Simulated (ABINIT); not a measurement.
## AlAs (F-43m): G0W0 with ABINIT, start to end

Wanted: ground state, empty states, screening and self-energy for AlAs (F-43m).

Main program and level: ABINIT 10.8.3; LDA and many-body steps on it, plane waves.

**What was measured.**

- Gap 3.018 eV: lowest direct gap at Gamma; earlier measurement quoted from literature, technique not stated; 300 K; bulk crystal (pure AlAs, literature value used as model input) (quoted in “Simultaneous Measurement of Mid-Infrared Refractive Indices in Thin-Film Heterostructures: Methodology and Results for GaAs/AlGaAs”, 2023, arxiv:2301.08293).

## 1. Set-up

The structure is cubic, space group F-43m (No. 216). Conventional cell: a = 5.661 Å, b = 5.661 Å, c = 5.661 Å, α = 90.00°, β = 90.00°, γ = 90.00°. Al has 4 As at 2.45 Å nearest. Nearest to As lie 4 Al at 2.45 Å. Farther neighbours are not listed.

The cell and positions come from the Crystallography Open Database and are kept as given unless a step says otherwise.

## 2. Ground state

This step: ABINIT 10.8.3; DFT, LDA, plane waves, norm-conserving pseudopotentials.

The ground-state density comes first.

Input file run.abi:

```
acell 3*1.0 Angstrom
rprim 
  0.000000000000 2.830400000000 2.830400000000
  2.830400000000 0.000000000000 2.830400000000
  2.830400000000 2.830400000000 -0.000000000000
ntypat 2
znucl 13 33
natom 2
typat 1 2
xred 
  0.000000000000 0.000000000000 0.000000000000
  0.250000000000 0.250000000000 0.250000000000
pp_dirpath "pseudos"
pseudos "Al.upf, As.upf"
ecut 44
ngkpt 6 6 6
nshiftk 1
shiftk 0 0 0
kptopt 1
chksymbreak 0
nband 18
occopt 1
tolvrs 1e-10
nstep 60
prtwf 0
indata_prefix "in"
outdata_prefix "out"
tmpdata_prefix "tmp"
```

Command:

```sh
$ OMP_NUM_THREADS=1 mpirun -n 4 abinit run.abi > log
```

Numbers of over 12 decimals in the logs are rounded to 6 here.

The program printed:

```text
.Version 10.8.3 of ABINIT. v10.8.2 released Aug 2026.

 Symmetries : space group F-4 3 m (#216); Bravais cF (face-center cubic)
================================================================================
 Values of the parameters that define the memory need of the present run
     intxc =       0    ionmov =       0      iscf =       7    lmnmax =       6
     lnmax =       6     mgfft =      48  mpssoang =       3    mqgrid =    3001
     natom =       2  nloc_mem =       1    nspden =       1   nspinor =       1
    nsppol =       1      nsym =      24    n1xccc =    2501    ntypat =       2
    occopt =       1   xclevel =       1
-    mband =          18        mffmem =           1         mkmem =           4
       mpw =        4285          nfft =      110592          nkpt =          16
================================================================================
  Rough estimation (10% accuracy) of disk space for files :
================================================================================

--------------------------------------------------------------------------------
------------- Echo of variables that govern the present computation ------------
--------------------------------------------------------------------------------
 -outvars: echo values of preprocessed input variables --------
            acell      1.8897261259E+00  1.8897261259E+00  1.8897261259E+00 Bohr

      chksymbreak           0
             ecut      4.40000000E+01 Hartree
-          fftalg         312

              ixc       -1012
              kpt      0.00000000E+00  0.00000000E+00  0.00000000E+00
                       1.66666667E-01  0.00000000E+00  0.00000000E+00
                       3.33333333E-01  0.00000000E+00  0.00000000E+00
                       5.00000000E-01  0.00000000E+00  0.00000000E+00
                       1.66666667E-01  1.66666667E-01  0.00000000E+00
                       3.33333333E-01  1.66666667E-01  0.00000000E+00
                       5.00000000E-01  1.66666667E-01  0.00000000E+00
                      -3.33333333E-01  1.66666667E-01  0.00000000E+00
                      -1.66666667E-01  1.66666667E-01  0.00000000E+00
   [... 5 further rows ...]
                      -3.33333333E-01  3.33333333E-01  1.66666667E-01
                      -3.33333333E-01  5.00000000E-01  1.66666667E-01
         kptrlatt        6    0    0      0    6    0      0    0    6
          kptrlen      4.53850618E+01
P           mkmem           4
            natom           2
            nband          18
            ngfft          48      48      48
             nkpt          16
            nstep          60
             nsym          24
           ntypat           2
              occ      2.000000  2.000000  2.000000  2.000000  2.000000  2.000000
                       2.000000  2.000000  2.000000  2.000000  2.000000  2.000000
                       2.000000  0.000000  0.000000  0.000000  0.000000  0.000000
            prtwf           0
            rprim      0.0000000000E+00  2.8304000000E+00  2.8304000000E+00
[...]
spgroup         216

           tolvrs      1.00000000E-10

             xred      0.0000000000E+00  0.0000000000E+00  0.0000000000E+00
[...]
znucl       13.00000   33.00000

================================================================================

 chkinp: Checking input parameters for consistency.

================================================================================
== DATASET  1 ==================================================================
-   mpi_nproc: 4, omp_nthreads: 1 (-1 if OMP is not activated)

--- !DatasetInfo
iteration_state: {dtset: 1, }
dimensions: {natom: 2, nkpt: 16, mband: 18, nsppol: 1, nspinor: 1, nspden: 1, mpw: 4285, }
cutoff_energies: {ecut:  44.0, pawecutdg:  -1.0, }
electrons: {nelect:   2.60000000E+01, charge:   0.00000000E+00, occopt:   1.00000000E+00, tsmear:   1.00000000E-02, }

 Real(R)+Recip(G) space primitive vectors, cartesian coordinates (Bohr,Bohr^-1):
 R(1)=  0.0000000  5.3486808  5.3486808  G(1)= -0.0934810  0.0934810  0.0934810
 R(2)=  5.3486808  0.0000000  5.3486808  G(2)=  0.0934810 -0.0934810  0.0934810
 R(3)=  5.3486808  5.3486808  0.0000000  G(3)=  0.0934810  0.0934810 -0.0934810
 Unit cell volume ucvol=  3.0603426E+02 bohr^3
 Angles (23,13,12)=  6.00000000E+01  6.00000000E+01  6.00000000E+01 degrees

 getcut: wavevector=  0.0000  0.0000  0.0000  ngfft=  48  48  48
         ecut(hartree)=     44.000   => boxcut(ratio)=   2.12514

--- Pseudopotential description ------------------------------------------------
- Al Generated using ONCVPSP code by D. R. Hamann
- 13.00000   3.00000  180309                  znucl, zion, pspdat
12 -1012 2 -1 1854                            pspcod,pspxc,lmax,lloc,mmax
     nproj     2     2     2
  pspatm : epsatm=    0.57439143
         --- l  ekb(1:nproj) -->
[...]
pspatm: atomic psp has been read  and splines computed

- As Generated using ONCVPSP code by D. R. Hamann
- 33.00000  23.00000  180309                  znucl, zion, pspdat
12 -1012 2 -1 1326                            pspcod,pspxc,lmax,lloc,mmax
     nproj     2     2     2
  pspatm : epsatm=   24.70505022
         --- l  ekb(1:nproj) -->
[...]
2  -10.058836   -4.332574
 pspatm: atomic psp has been read  and splines computed

   6.57265483E+02                                ecore*ucvol(ha*bohr**3)
--------------------------------------------------------------------------------

_setup2: Arith. and geom. avg. npw (full set) are    4268.069    4268.053

================================================================================

--- !BeginCycle
iteration_state: {dtset: 1, }
solver: {iscf: 7, nstep: 60, nline: 4, wfoptalg: 0, }
tolerances: {tolvrs: 1.00E-10, }

     iter   Etot(hartree)      deltaE(h)  residm     vres2
 ETOT  1  -308.97401922253    -3.090E+02 1.379E+00 9.302E+01
 ETOT  2  -310.65587718168    -1.682E+00 1.557E-01 4.638E+02
 ETOT  3  -310.70005741235    -4.418E-02 1.391E-02 1.215E+02
 ETOT  4  -310.71410550740    -1.405E-02 2.897E-03 1.654E+00
 ETOT  5  -310.71425700097    -1.515E-04 7.165E-04 1.626E-02
 ETOT  6  -310.71425895939    -1.958E-06 5.685E-04 1.102E-03
 ETOT  7  -310.71425906983    -1.104E-07 8.510E-04 1.619E-05
 ETOT  8  -310.71425907036    -5.335E-10 3.933E-05 6.044E-06
 ETOT  9  -310.71425907089    -5.319E-10 2.504E-05 8.639E-07
 ETOT 10  -310.71425907105    -1.569E-10 2.385E-05 3.343E-10
 ETOT 11  -310.71425907101     3.729E-11 1.483E-05 2.583E-12

 At SCF step   11       vres2   =  2.58E-12 < tolvrs=  1.00E-10 =>converged.

 Cartesian components of stress tensor (hartree/bohr^3)
  sigma(1 1)=  3.03466761E-04  sigma(3 2)=  0.00000000E+00
  sigma(2 2)=  3.03466761E-04  sigma(3 1)=  0.00000000E+00
  sigma(3 3)=  3.03466761E-04  sigma(2 1)=  0.00000000E+00

--- !ResultsGS
iteration_state: {dtset: 1, }
comment   : Summary of ground state results
lattice_vectors:
- [  0.0000000,   5.3486808,   5.3486808, ]
- [  5.3486808,   0.0000000,   5.3486808, ]
- [  5.3486808,   5.3486808,  -0.0000000, ]
lattice_lengths: [   7.56418,    7.56418,    7.56418, ]
lattice_angles: [ 60.000,  60.000,  60.000, ] # degrees, (23, 13, 12)
lattice_volume:   3.0603426E+02
convergence: {deltae:  3.729E-11, res2:  2.583E-12, residm:  1.483E-05, diffor: null, }
etotal    :  -3.10714259E+02
entropy   :   0.00000000E+00
fermie    :   1.65555703E-01
cartesian_stress_tensor: # hartree/bohr^3
- [  3.03466761E-04,   0.00000000E+00,   0.00000000E+00, ]
- [  0.00000000E+00,   3.03466761E-04,   0.00000000E+00, ]
- [  0.00000000E+00,   0.00000000E+00,   3.03466761E-04, ]
pressure_GPa:  -8.9283E+00
xred      :
- [  0.0000E+00,   0.0000E+00,   0.0000E+00, Al]
- [  2.5000E-01,   2.5000E-01,   2.5000E-01, As]
cartesian_forces: # hartree/bohr
- [ -2.35979205E-30,   3.93298675E-30,   7.86597349E-31, ]
- [  2.35979205E-30,  -3.93298675E-30,  -7.86597349E-31, ]
force_length_stats: {min:   4.65357268E-30, max:   4.65357268E-30, mean:   4.65357268E-30, }

 Integrated electronic density in atomic spheres:
 ------------------------------------------------
 Atom  Sphere_radius  Integrated_density
    1        2.00000          0.90663677
    2        2.00000         20.44856946
================================================================================

 ----iterations are completed or convergence reached----

 Mean square residual over all n,k,spin=   60.896E-09; max=  14.833E-06
 reduced coordinates (array xred) for    2 atoms
       0.000000000000      0.000000000000      0.000000000000
       0.250000000000      0.250000000000      0.250000000000
 rms dE/dt=  2.2787E-29; max dE/dt=  5.0487E-29; dE/dt below (all hartree)
    1       0.000000000000      0.000000000000      0.000000000000
    2       0.000000000000     -0.000000000000      0.000000000000

 cartesian coordinates (angstrom) at end:
    1      0.000000     0.000000     0.000000
    2      1.415200     1.415200     1.415200

 cartesian forces (hartree/bohr) at end:
    1     -0.000000     0.000000     0.000000
    2      0.000000    -0.000000    -0.000000
 frms,max,avg= 2.6867414E-30 3.9329867E-30   0.000E+00  0.000E+00  0.000E+00 h/b

 cartesian forces (eV/Angstrom) at end:
    1     -0.000000     0.000000     0.000000
    2      0.000000    -0.000000    -0.000000
 frms,max,avg= 1.3815780E-28 2.0224231E-28   0.000E+00  0.000E+00  0.000E+00 e/A
 length scales=  1.889726125908  1.889726125908  1.889726125908 bohr
              =  1.000000000000  1.000000000000  1.000000000000 angstroms
 prteigrs : about to open file out_EIG
 Fermi (or HOMO) energy (hartree) =   0.16556   Average Vxc (hartree)=  -0.35174
 Eigenvalues (hartree) for nkpt=  16  k points:
 kpt#   1, nband= 18, wtk=  0.00463, kpt=  0.0000  0.0000  0.0000 (reduced coord)
  -6.56497   -4.50276   -4.50276   -4.50276   -1.10324   -1.10324   -1.10324   -1.10277
  -1.10277   -0.27255    0.16556    0.16556    0.16556    0.23293    0.32201    0.32201
   0.32201    0.48256
 prteigrs : prtvol=0 or 1, do not print more k-points.

--- !EnergyTerms
iteration_state     : {dtset: 1, }
comment             : Components of total free energy in Hartree
kinetic             :  1.36843639517968E+02
hartree             :  1.42441538599843E+02
xc                  : -3.20908748930838E+01
Ewald energy        : -1.20465356001332E+02
psp_core            :  2.14768597445819E+00
local_psp           : -3.63838888568851E+02
non_local_psp       : -7.57520037000167E+01
total_energy        : -3.10714259071014E+02
total_energy_eV     : -8.45496571571518E+03
band_energy         : -5.12319864911792E+01

 Cartesian components of stress tensor (hartree/bohr^3)
  sigma(1 1)=  3.03466761E-04  sigma(3 2)=  0.00000000E+00
  sigma(2 2)=  3.03466761E-04  sigma(3 1)=  0.00000000E+00
  sigma(3 3)=  3.03466761E-04  sigma(2 1)=  0.00000000E+00

-Cartesian components of stress tensor (GPa)         [Pressure= -8.9283E+00 GPa]
- sigma(1 1)=  8.92830037E+00  sigma(3 2)=  0.00000000E+00
- sigma(2 2)=  8.92830037E+00  sigma(3 1)=  0.00000000E+00
- sigma(3 3)=  8.92830037E+00  sigma(2 1)=  0.00000000E+00

== END DATASET(S) ==============================================================
================================================================================

 -outvars: echo values of variables after computation  --------
           etotal     -3.1071425907E+02
            nband          18
             nkpt          16
          spgroup         216
 [... the other variables as echoed above ...]

 Calculation completed.
```

Run time: 12 s. Hardware: 4 MPI ranks of Arm Neoverse V2, shared host; peak memory 0.35 GiB.

This step gave:

* total energy: -8454.9657 eV
* gap: 1.346 eV
* k of the valence top: 0, 0, 0
* k of the conduction bottom: 0.5, 0.5, 0
* least direct gap: 1.833 eV
* pressure: -8.928 GPa

The gap is indirect, with the least direct gap 0.49 eV higher.

The cutoff was set for levels, not for stress, so the pressure can be off by some GPa.

(Part 1 of 3 ends here.)

[Paths, hosts, dates, memory and timing lines, banners, echoed tables and standing remarks are left out of the program output.]

[Logs are printed without paths, hosts, clocks, repeated set-up lines and the standing remarks that a program may print on its own settings, such as how far it seeks lower states.]

[Runs of the session that timed out or met a known fault of the program may be left out.]

[Hosts, paths, dates, database ids (printed as entryN), source tags and the programs' standing remarks are cut or masked in the printed files.]

[G0W0 gaps are taken among the corrected bands and points alone; a level outside them can change the order at an edge.]

[Where the unnamed code stands beside ABINIT at settings called matched, ABINIT's density can come from a denser mesh and the files from another edition; pairs whose starting gaps differed by over 0.03 eV were left out, so agreement reads better than it is.]
